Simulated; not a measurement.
# The complex V_N-Sb_Al in AlN (F-43m) at charge +3, part 2 of 2

How does the lattice of AlN (F-43m) respond to V_N-Sb_Al at charge +3, and which states lie at the filling edge? The model is a cell of 54 host atoms with 1 site emptied and Sb put on another atom's site.

Plane-wave PAW DFT, r2SCAN; relaxation and single points of a defect supercell at fixed charge in a uniform background.

So far: The starting structure; Relaxing the atoms, r2SCAN.

## 3. Levels and charges at this geometry

Level of this step: plane-wave PAW DFT, r2SCAN; single point of a charged defect supercell on the structure relaxed with r2SCAN; PAW set soft_1.

Defect states can disperse in a cell of this size, so the energy is taken again at a 2×2×2 shifted mesh, on the relaxed structure. This run also reports how far each state near the gap is spread, and the spin density at the nuclei.

The sampling is now a 2×2×2 shifted mesh.

qp3_M2.point/input.yaml

```yaml
crystal:
  checkpoint: "../qp3_M2.relax.run"
  host: checkpoint
total_charge: 3
basis:
  ecutwfc: 500
  xc_grid: 2
hamiltonian:
  xc: r2scan
  pseudopotentials: { kind: paw, paw: { folder: soft_1 } }
kpoints:
  mp_grid: { grid: [2, 2, 2], shift: [0.5, 0.5, 0.5] }
magnetization:
  spin_polarized: true
  initial_magnetization: 2
  spin_locking: { lock_magnetization: hard }
scf:
  occupations: { method: fermi_dirac, width: 0.01 }
  max_iter: 60
output:
  forces: true
  eigenvalues: true
  charged_corrections:
    epsilon: 4.64
    static_epsilon: 8.51
    defect_position: [0.375, 0.375, 0.541667]
  eigenstates: { localisation: true }
  populations: true
  efg: {}
checkpoint:
  read: "../qp3_M2.relax.run"
  write: "../qp3_M2.point.run"
  compress: false
  write_wavefunctions: false
  write_every: 100000
```

Started as:

```bash
$ dft run input.yaml --threads 4 --pin off --max-ram 7536MiB --backend cpu --events-out ev --progress --plain --runs-dir out
```

Numbers of over 12 decimals in the logs are rounded to 6 here.

Output:

```text
[...]
crystal.checkpoint: the structure is that of <dir>, a `relax` run, at its step 7: its result, under r2scan at a charge of 3 e; 53 atoms read, 0 with a starting moment; crystal.structure_sha256 for this input is
Sb: output.efg is read without spin–orbit coupling, which moves field gradients at and beside such atoms by some per cent and up to a factor of two; PAW files take it under magnetization.noncollinear and magnetization.spin_orbit
[...]
Crystal: 53 atoms, lattice volume = 563.102 Å³
Basis set: ecut = 500 eV, 14331 PW (Γ), exchange–correlation on 144×144×144 points (8 copies of the dense FFT grid, shifted against one another)
Bands: 164, of which v1, the nominal top of the filled ones, is band 110 counted from 1 (109 counted from 0)
Symmetry: 1 space group operations
[...]
k-points: 4 of 8 (time reversal used)
[...]
Stability of the state it starts from, as read at its close in the collinear treatment: not read, because the mixer in use, unlike msr1, does not test its closes by its own steps (another_mixer); its run was given moments
Starting moments: Σ|m| = 2 μB on 53 of 53 sites; this step starts from the density that it was given
[...]
SCF iter  14: F=-30658.121104 eV  HF=-30658.121104 eV  |F-HF|=4.98e-10  |Δ(HF+E_count)|=   2.47e-9  Δρ=3.62e-7 (↑3.37e-7 ↓3.62e-7)  dr2=2.15e-9  dr2_τ=2.07e-11  dr2_m=3.07e-11  M=2.000 μB ∫|m|=2.206 μB  ethr=2.92e-12  ⟨swp⟩=3.2  Hψ=2759  notcnv=0
SCF 1 converged in 14 iterations: F = -30658.121104 eV  dr2 = 2.15e-9
[...]
this state was not tested for a lower state beside it, because the mixer in use, unlike msr1, does not test its closes by its own steps (another_mixer; see scf.mixing.algorithm and scf.lower_state_search)
SCF converged after 14 iterations
Magnetization: 2.0000 μB (111.0000 up, 109.0000 down)
Absolute magnetization: 2.2056 μB (∫|ρ↑−ρ↓|, with the PAW one-centre terms)
[...]
Per-site moments (μB) at R_I (Å): [(0.000664867, 0.778294), (0.018065, 0.773157), (0.000313992, 0.776746), [... 50 left out ...]
Free energy (F): -30658.121104 eV
[...]
Internal energy: -30658.119271 eV  (E = F + TS)
E sigma→0 (E₀):  -30658.120188 eV
Entropy (-TS):   -0.001833 eV (-0.035 meV/atom)
Fermi energy:    8.248215 (↑ 10.024903, ↓ 6.861247) eV
[...]
--- Forces (eV/Å), atoms counted from 1 ---
  atom   1  Al    -0.06971487    -0.05460725     0.14428219
  atom   2  N     -0.03006142    -0.03044496    -0.05216311
  [... 9 atoms left out ...]
  atom  12  N      0.18473802    -0.00779044    -0.03651355
  [... 11 atoms left out ...]
  atom  24  N     -0.00958626     0.18017715    -0.05864029
  [... 2 atoms left out ...]
  atom  27  Al    -0.03341885    -0.04313490    -0.04754101
  atom  28  Sb    -0.01481062     0.00976972    -0.18525252
  atom  29  N     -0.19543557    -0.21781524    -0.06835945
  [... 2 atoms left out ...]
  atom  32  Al    -0.09093801     0.04797744     0.10038757
  atom  33  N      0.00583229     0.00328643    -0.09528286
  [... 5 atoms left out ...]
  atom  39  N     -0.03568333    -0.06014845     0.02313043
  [... 4 atoms left out ...]
  atom  44  Al     0.05980378    -0.07704546     0.10598719
  atom  45  N      0.00985822     0.00351989    -0.08512243
  [... 8 atoms left out ...]
  max |Σ_I F_I| component: 2.98e-2 eV/Å
--- PAW observables at the nuclei: V_zz in 10²¹ V/m², potentials from the cell's mean, atoms counted from 1 ---
  [... 22 lines on atoms farther from the defect left out ...]
  atom  12  N  V_zz =    +4.502112   η = 0.0362   by run symmetry: allowed
            electrostatic potential = -516.123290 V   contact ρ = 1412.309855 e/Å³   contact ρ_s (e/Å³): all electrons +0.351609, valence +0.392874
  [... 22 lines on atoms farther from the defect left out ...]
  atom  24  N  V_zz =    +4.567995   η = 0.0287   by run symmetry: allowed
[...]
atom  27  Al V_zz =    +5.012843   η = 0.2663   by run symmetry: allowed
[...]
atom  28  Sb V_zz =   -21.574716   η = 0.0837   by run symmetry: allowed
[...]
atom  29  N  V_zz =    +4.007790   η = 0.1536   by run symmetry: allowed
[...]
atom  32  Al V_zz =    +6.316142   η = 0.1505   by run symmetry: allowed
[...]
atom  33  N  V_zz =    +0.945222   η = 0.3667   by run symmetry: allowed
[...]
atom  39  N  V_zz =    +1.040971   η = 0.7266   by run symmetry: allowed
[...]
atom  44  Al V_zz =    +6.191386   η = 0.1682   by run symmetry: allowed
[...]
atom  45  N  V_zz =    +0.956408   η = 0.3715   by run symmetry: allowed
[...]
--- Charged-cell corrections in eV (Makov–Payne, q = +3.000 e, ε = 4.640 of the electrons, 8.510 with the ions) ---
[...]
E_corr1          = +4.884539  (monopole, q²α_M/2εL)
  F Makov-Payne    = n/a  (the rows are of the electrons' constant alone; dft place-levels tells what screens the charge)
[...]
--- Band table (eV; the first three rows and the last of 8) ---
[...]
[... further k-points left out ...]
--- Löwdin populations: 53 sites ---
  site symbol       q [e]    m [muB]
     0     Al      1.8515    -0.0091
     1      N      6.0179     0.0256
  [... 9 atoms left out ...]
    11      N      5.9561     0.0447
  [... 11 atoms left out ...]
    23      N      5.9548     0.0381
  [... 2 atoms left out ...]
    26     Al      2.0492     0.2142
    27     Sb     13.6072     0.1271
    28      N      5.9654     0.1041
  [... 2 atoms left out ...]
    31     Al      1.9953     0.1284
    32      N      6.0006     0.0309
  [... 5 atoms left out ...]
    38      N      6.0085     0.0215
  [... 4 atoms left out ...]
    43     Al      2.0009     0.1379
    44      N      5.9994     0.0318
  [... 8 atoms left out ...]
  spilling = 0.007485 (of n_electrons = 220.000000)
```

It took 90 s on 4 threads of Intel Xeon Platinum 8223CL at 3.00GHz (Skylake/Cascade Lake), shared host; peak memory 3 GiB; 5.7 min of CPU time.

Under r2SCAN at a 2×2×2 shifted mesh the largest force component on this structure is 0.22 eV/Å, so it isn't at rest in these settings.

From eigenstates.tsv, first k-point; energies on the run's zero. The participation number counts the atoms that a state is spread over, of 53; bands count from 0.

| spin | band | energy (eV) | occupation | participation | largest share on | share |
| --- | --- | --- | --- | --- | --- | --- |
| down | 102 | 6.521 | 1.00 | 30.0 | N49 | 0.08 |
| down | 103 | 6.561 | 1.00 | 27.0 | N4 | 0.08 |
| down | 104 | 6.603 | 1.00 | 29.9 | N37 | 0.06 |
| down | 105 | 6.608 | 1.00 | 26.6 | N6 | 0.08 |
| down | 106 | 6.661 | 1.00 | 28.8 | N49 | 0.06 |
| down | 107 | 6.701 | 1.00 | 26.4 | N4 | 0.07 |
| down | 108 | 6.891 | 0.05 | 24.6 | N14 | 0.08 |
| down | 109 | 6.972 | 0.00 | 22.0 | N51 | 0.10 |
| down | 110 | 10.749 | 0.00 | 10.6 | Al27 | 0.19 |
| down | 111 | 11.145 | 0.00 | 10.1 | Sb28 | 0.25 |
| down | 112 | 11.186 | 0.00 | 12.1 | Sb28 | 0.17 |
| up | 105 | 6.495 | 1.00 | 30.0 | N43 | 0.05 |
| up | 106 | 6.557 | 1.00 | 29.8 | N49 | 0.07 |
| up | 107 | 6.566 | 1.00 | 30.4 | N49 | 0.05 |
| up | 108 | 6.780 | 1.00 | 26.3 | N14 | 0.07 |
| up | 109 | 6.805 | 1.00 | 24.6 | N51 | 0.07 |
| up | 110 | 9.635 | 1.00 | 10.3 | Al27 | 0.18 |
| up | 111 | 10.862 | 0.00 | 12.1 | Sb28 | 0.19 |
| up | 112 | 10.887 | 0.00 | 10.3 | Sb28 | 0.23 |
| up | 113 | 11.932 | 0.00 | 32.7 | Al27 | 0.08 |
| up | 114 | 12.012 | 0.00 | 41.1 | Sb28 | 0.07 |
| up | 115 | 12.045 | 0.00 | 44.7 | Al32 | 0.05 |

Valence electrons by atom (Löwdin), nearest atoms first, with the excess over far atoms of the same element, which can also hold differences between inequivalent host sites (the log counts sites from 0):

| atom | distance from the centre (Å) | electrons | excess |
| --- | --- | --- | --- |
| Sb28 | 0.78 | 13.607 | - |
| N24 | 2.43 | 5.955 | -0.051 |
| N12 | 2.44 | 5.956 | -0.049 |
| Al27 | 2.51 | 2.049 | 0.195 |
| Al44 | 2.51 | 2.001 | 0.147 |
| Al32 | 2.52 | 1.995 | 0.141 |
| N29 | 2.53 | 5.965 | -0.040 |
| N45 | 3.19 | 5.999 | -0.006 |

The largest moments in the atoms' spheres: N29 0.08, N51 0.07, N37 0.07, N14 0.07, N26 0.06, N49 0.06 μB.

Isotropic hyperfine couplings from the contact spin densities (Fermi contact term with core polarisation, no dipolar part), the largest:

| atom | isotope | distance from the centre (Å) | contact spin density (e/Å³) | A (MHz) |
| --- | --- | --- | --- | --- |
| Sb28 | 121Sb | 0.78 | 29.3 | 2339.4 |
| Al27 | 27Al | 2.51 | 0.955 | 82.5 |
| Al44 | 27Al | 2.51 | 0.503 | 43.4 |
| Al32 | 27Al | 2.52 | 0.448 | 38.7 |
| N29 | 14N | 2.53 | 0.606 | 14.5 |
| N26 | 14N | 3.93 | 0.356 | 8.5 |
| N12 | 14N | 2.44 | 0.352 | 8.4 |
| Al36 | 27Al | 4.98 | -0.0900 | -7.8 |
| Al13 | 27Al | 4.99 | -0.0900 | -7.8 |
| N24 | 14N | 2.43 | 0.318 | 7.6 |

From the caveats of place-levels on the r2SCAN run of this state at a 2×2×2 shifted mesh, each cut to its opening words:

- charge +3 (2 μB): it parts from the run at its places by a charge that spreads by about 1.9 Å along one vector (1.3 Å or more is wide), by its potential at epsilon 4.64, taken [...]
- charge +3 (2 μB): the host's ions (past the first shell or, of a walk that freed a part, those that it held) aren't shown at rest: they stand up to 0.059 Å off their sites, 0.44 [...]
- charge +3 (2 μB): the far atoms show a dipole or second moment of the defect's charge, for which the correction takes or leaves out 0.166 eV: further moments aren't read, and [...]
- charge +3 (2 μB): its displacements don't fall off away from the defect: farther atoms stand 0.021 Å off the host's places
- charge +3 (2 μB): its moments are held at its close (magnetization.spin_locking), by a field of 1.387 eV a Bohr magneton, and its energy and levels are of the state that this [...]
- charge +3 (2 μB): flagged: stability check not made

## 4. What came out

| Quantity | Value |
| --- | --- |
| charge | +3 |
| total moment | 2.00 μB, locked in the input |
| energy over the lowest state of this charge, uncorrected | 3.00 eV |
| energy gained in the first finished relaxation of this state as set up | 2.12 eV, from the randomly displaced start |
| largest displacement from the ideal sites | 0.19 Å |
| atoms nearest to the centre | Sb 0.78, N 2.43, N 2.44, Al 2.51, Al 2.51, Al 2.52, N 2.53 Å |
| states at the filling edge | filled in part |

At charge +3 the cell relaxes by 2.12 eV from its start (a figure that depends in part on that start) in its first finished relaxation; after the last one (r2SCAN) atoms stand up to 0.19 Å from the ideal sites. place-levels (r2SCAN) holds charge +3 at 0 μB (lowest) and 2 μB (2.43 eV over the lowest), and puts (+3/+2) at 1.51 eV above the valence top, with a gap of 3.92 eV. Another run of this charge, with another spin or start, lies 3.00 eV lower under r2SCAN at a 2×2×2 shifted mesh, so this is not the ground state. The energy fell by 2.118 eV from the randomly displaced start; against the sites as typed, Sb28 ends farthest off, by 0.19 Å, once the mean shift is taken out. Under r2SCAN at a 2×2×2 shifted mesh, some levels at the filling edge are filled in part, under a smearing of 0.01 eV. Under r2SCAN the spin or a carrier reads as spread out; as far as it is, those hyperfine couplings shrink as the cell grows and aren't those of a centre alone. Limits: r2SCAN makes the gap too small and tends to spread out bound carriers; spin–orbit coupling, which can matter with heavy atoms, is left out; force components of up to 0.22 eV/Å remain in a run at the final settings.

[Logs are printed without paths, hosts, clocks, repeated set-up lines and the standing remarks that a program may print on its own settings, such as how far it seeks lower states.]

[Hosts, paths, dates, database ids (printed as entryN), source tags and the programs' standing remarks are cut or masked in the printed files.]

[A defect's name tells the site on which it was built; relaxed atoms can leave that site.]

[For some hosts the program warned that the k-mesh of the response run may be too coarse for force constants and the static dielectric constant; such warnings are not shown here.]
